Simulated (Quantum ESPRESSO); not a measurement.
**How biaxial strain moves the moments of CrCl3**

Aim: follow moments and order energies of CrCl3 with biaxial strain.

Main program and level: Quantum ESPRESSO 7.5; PBEsol with U = 3.5 eV on Cr d (ortho-atomic projectors); plane waves with GBRV 1.5 PBEsol potentials, no spin-orbit coupling.

Most raw output is cut from this account.

## Step 1: Set-up

It takes space group R-3 (No. 148, trigonal). The conventional cell has a = 5.996 Å, b = 5.996 Å, c = 17.885 Å, α = 90.00°, β = 90.00°, γ = 120.00°. Cr has 6 Cl at 2.35 Å nearest. Nearest to Cl lie 2 Cr at 2.35 Å. Farther neighbours and most contacts between anions are not listed.

As a file:

```cif
data_structure
_symmetry_space_group_name_H-M 'P 1'
_symmetry_Int_Tables_number 1
_cell_length_a 6.8940
_cell_length_b 6.8940
_cell_length_c 6.8940
_cell_angle_alpha 51.555
_cell_angle_beta 51.555
_cell_angle_gamma 51.555
_cell_volume 185.63
loop_
_atom_site_label
_atom_site_type_symbol
_atom_site_fract_x
_atom_site_fract_y
_atom_site_fract_z
_atom_site_occupancy
Cr1 Cr 0.33347 0.33347 0.33347 1
Cr2 Cr 0.66653 0.66653 0.66653 1
Cl3 Cl 0.71899 0.07438 0.43065 1
Cl4 Cl 0.92562 0.56935 0.28101 1
Cl5 Cl 0.07438 0.43065 0.71899 1
Cl6 Cl 0.56935 0.28101 0.92562 1
Cl7 Cl 0.28101 0.92562 0.56935 1
Cl8 Cl 0.43065 0.71899 0.07438 1
```

The cell comes from Materials Project 2023-11-01, a database of computed structures, and need not be the stable phase.

## Step 2: Biaxial 0.94, ferro ++

Lengths in the Cartesian xy plane scale by the factor; z is kept. Atoms keep their fractional places. Seeded atoms are those given a starting moment.

Contents of pw.in:

```
&CONTROL
  calculation = 'scf'
  prefix = 'pwscf'
  outdir = './tmp'
  pseudo_dir = './pseudo'
  disk_io = 'nowf'
  tprnfor = .true.
  tstress = .true.
/
&SYSTEM
  ibrav = 0
  celldm(1) = 8
  nat = 8
  ntyp = 2
  ecutwfc = 40
  ecutrho = 280
  nbnd = 50
  occupations = 'smearing'
  smearing = 'fd'
  degauss = 0.00734986
  nspin = 2
  starting_magnetization(1) = 0.2143
  starting_magnetization(2) = 0
/
&ELECTRONS
  conv_thr = 1.6d-08
  electron_maxstep = 150
  mixing_beta = 0.3
/
ATOMIC_SPECIES
Cr     51.9961 cr_pbesol_v1.5.uspp.F.UPF
Cl     35.4500 cl_pbesol_v1.4.uspp.F.UPF
CELL_PARAMETERS alat
   0.6656965924848    0.3843401068740    1.4082561263661
  -0.6656965924848    0.3843401068740    1.4082561263661
   0.0000000000000   -0.7686802137504    1.4082561263661
ATOMIC_POSITIONS crystal
Cr      0.3334694100    0.3334694100    0.3334694100
Cr      0.6665305900    0.6665305900    0.6665305900
Cl      0.7189922000    0.0743753200    0.4306540800
Cl      0.9256246800    0.5693459200    0.2810078000
Cl      0.0743753200    0.4306540800    0.7189922000
Cl      0.5693459200    0.2810078000    0.9256246800
Cl      0.2810078000    0.9256246800    0.5693459200
Cl      0.4306540800    0.7189922000    0.0743753200
K_POINTS automatic
4 4 4 0 0 0
HUBBARD {ortho-atomic}
U Cr-3d 3.5000
```

Started as:

```sh
$ OMP_NUM_THREADS=1 mpirun -n 4 pw.x -nk 4 -in pw.in > pw.out
```

It took 56 s on 4 MPI ranks of Intel Xeon 6975P-C (Granite Rapids), shared host; peak memory 0.95 GiB; 3.7 min of CPU time.

Spin moment in the atom's sphere by atom:

```
atom  spin moment in the atom's sphere (μB)
 Cr1                                   2.68
 Cr2                                   2.68
 Cl3                                  -0.03
 Cl4                                  -0.03
 Cl5                                  -0.03
 Cl6                                  -0.03
 Cl7                                  -0.03
 Cl8                                  -0.03
```

Read from the output:

```yaml
smearing_term_ts: 2.74e-6 eV
pressure: 9.810 GPa
magnetization: 6 μB
absolute_magnetization: 6.736 μB
final_state: ferromagnetic
```

## Step 3: Biaxial 0.94, antiferro +-

Changes to pw.in since step 2:

```diff
@@ -13,6 +13,6 @@
   nat = 8
-  ntyp = 2
+  ntyp = 3
   ecutwfc = 40
   ecutrho = 280
-  nbnd = 50
+  nbnd = 47
   occupations = 'smearing'
@@ -22,3 +22,4 @@
   starting_magnetization(1) = 0.2143
-  starting_magnetization(2) = 0
+  starting_magnetization(2) = -0.2143
+  starting_magnetization(3) = 0
 /
@@ -30,3 +31,4 @@
 ATOMIC_SPECIES
-Cr     51.9961 cr_pbesol_v1.5.uspp.F.UPF
+Cr1    51.9961 cr_pbesol_v1.5.uspp.F.UPF
+Cr2    51.9961 cr_pbesol_v1.5.uspp.F.UPF
 Cl     35.4500 cl_pbesol_v1.4.uspp.F.UPF
@@ -37,4 +39,4 @@
 ATOMIC_POSITIONS crystal
-Cr      0.3334694100    0.3334694100    0.3334694100
-Cr      0.6665305900    0.6665305900    0.6665305900
+Cr1     0.3334694100    0.3334694100    0.3334694100
+Cr2     0.6665305900    0.6665305900    0.6665305900
 Cl      0.7189922000    0.0743753200    0.4306540800
@@ -48,2 +50,3 @@
 HUBBARD {ortho-atomic}
-U Cr-3d 3.5000
+U Cr1-3d 3.5000
+U Cr2-3d 3.5000
```

It took 58 s on 4 MPI ranks; peak memory 0.96 GiB; 3.8 min of CPU time.

Spin moment in the atom's sphere by atom:

```
atom  spin moment in the atom's sphere (μB)
 Cr1                                   2.65
 Cr2                                  -2.65
 Cl3                                   0.00
 Cl4                                   0.00
 Cl5                                   0.00
 Cl6                                   0.00
 Cl7                                   0.00
 Cl8                                   0.00
```

Numbers from this step:

```
smearing term TS       : 1.70e-6 eV
pressure               : 9.654 GPa
magnetization          : 0 μB
absolute magnetization : 6.636 μB
final state            : antiferromagnetic
```

## Step 4: Biaxial 0.94, no spin polarisation

Changes to pw.in since step 3:

```diff
@@ -13,3 +13,3 @@
   nat = 8
-  ntyp = 3
+  ntyp = 2
   ecutwfc = 40
@@ -20,6 +20,2 @@
   degauss = 0.00734986
-  nspin = 2
-  starting_magnetization(1) = 0.2143
-  starting_magnetization(2) = -0.2143
-  starting_magnetization(3) = 0
 /
@@ -31,4 +27,3 @@
 ATOMIC_SPECIES
-Cr1    51.9961 cr_pbesol_v1.5.uspp.F.UPF
-Cr2    51.9961 cr_pbesol_v1.5.uspp.F.UPF
+Cr     51.9961 cr_pbesol_v1.5.uspp.F.UPF
 Cl     35.4500 cl_pbesol_v1.4.uspp.F.UPF
@@ -39,4 +34,4 @@
 ATOMIC_POSITIONS crystal
-Cr1     0.3334694100    0.3334694100    0.3334694100
-Cr2     0.6665305900    0.6665305900    0.6665305900
+Cr      0.3334694100    0.3334694100    0.3334694100
+Cr      0.6665305900    0.6665305900    0.6665305900
 Cl      0.7189922000    0.0743753200    0.4306540800
@@ -50,3 +45,2 @@
 HUBBARD {ortho-atomic}
-U Cr1-3d 3.5000
-U Cr2-3d 3.5000
+U Cr-3d 3.5000
```

The job ended after 33 s (4 MPI ranks; peak memory 0.68 GiB).

Numbers from this step:

```yaml
smearing_term_ts: 0.4140 eV
pressure: 3.866 GPa
final_state: non-magnetic (no spin polarisation)
```

## Step 5: Biaxial 1.06, ferro ++

Changes to pw.in since step 4:

```diff
@@ -16,3 +16,3 @@
   ecutrho = 280
-  nbnd = 47
+  nbnd = 50
   occupations = 'smearing'
@@ -20,2 +20,5 @@
   degauss = 0.00734986
+  nspin = 2
+  starting_magnetization(1) = 0.2143
+  starting_magnetization(2) = 0
 /
@@ -30,5 +33,5 @@
 CELL_PARAMETERS alat
-   0.6656965924848    0.3843401068740    1.4082561263661
-  -0.6656965924848    0.3843401068740    1.4082561263661
-   0.0000000000000   -0.7686802137504    1.4082561263661
+   0.7506791362073    0.4334048013706    1.4082561263661
+  -0.7506791362073    0.4334048013706    1.4082561263661
+   0.0000000000000   -0.8668096027388    1.4082561263661
 ATOMIC_POSITIONS crystal
```

Run time: 61 s. Hardware: 4 MPI ranks; peak memory 1.1 GiB.

This step gave:

```yaml
smearing_term_ts: 1.30e-4 eV
pressure: -5.222 GPa
magnetization: 6 μB
absolute_magnetization: 7.573 μB
final_state: ferromagnetic
largest_moment: 3.005 μB
```

## Step 6: All points

The runs not shown differ from these in the moved quantity alone.

States, by row:

```
biaxial       ferro ++       antiferro +-  no spin polarisation
   0.94  ferromagnetic  antiferromagnetic          non-magnetic
   0.96  ferromagnetic  antiferromagnetic          non-magnetic
   0.98  ferromagnetic  antiferromagnetic          non-magnetic
      1  ferromagnetic  antiferromagnetic          non-magnetic
   1.02  ferromagnetic  antiferromagnetic          non-magnetic
   1.04  ferromagnetic  antiferromagnetic          non-magnetic
   1.06  ferromagnetic  antiferromagnetic          non-magnetic
```

The largest site moment by biaxial:

```
biaxial (factor)  ferro ++ (μB)  antiferro +- (μB)
          0.9400           2.68               2.65
          0.9600           2.74               2.70
          0.9800           2.79               2.76
          1.0000           2.84               2.81
          1.0200           2.89               2.86
          1.0400           2.95               2.92
          1.0600           3.00               2.97
```

Energy less that of the parallel start against biaxial; values in meV a seeded atom:

```
biaxial (factor)  antiferro +-  no spin polarisation
          0.9400          4.51                  3281
          0.9600          11.8                  3419
          0.9800          17.0                  3541
          1.0000          20.7                  3649
          1.0200          23.3                  3747
          1.0400          25.5                  3834
          1.0600          27.1                  3915
```

The energy over the lowest by biaxial; values in meV an atom:

```
biaxial (factor)  ferro ++  antiferro +-  no spin polarisation
          0.9400      84.9          86.0                   905
          0.9600      35.8          38.7                   890
          0.9800      8.49          12.8                   894
          1.0000         0          5.18                   912
          1.0200      7.53          13.4                   944
          1.0400      28.6          35.0                   987
          1.0600      61.2          68.0                  1040
```

## Step 7: Summary of results

```json
{"moment, parallel start": "2.68 to 3.00 μB", "states met from these starts": "antiferromagnetic and ferromagnetic"}
```

**Reading.** The moment of the parallel start goes from 2.68 μB at 0.94 to 3.00 μB at 1.06. The net moment of the cell goes from 6 to 6 μB. The radius of the spheres follows the nearest distance, so part of the change of the site moments is the spheres'. The largest moment of the start antiferro +- lies between 2.65 and 2.97 μB. The start antiferro +- lies over the parallel one at every finished point, by 4.51 to 27.1 meV a seeded atom. Energies are free energies at an electronic temperature of 1160 K, which lowers moments and differences where the moments are itinerant.

[Logs and program files are shortened in this print: banners, set-up blocks, solver, clock and traceback lines can be left out without a mark of their own.]

[Logs are printed without paths, hosts, clocks, repeated set-up lines and the standing remarks that a program may print on its own settings, such as how far it seeks lower states.]

[Hosts, paths, dates, database ids (printed as entryN), source tags and the programs' standing remarks are cut or masked in the printed files.]

[Where a cell is said to come from a database of computed structures, the database is the Materials Project.]
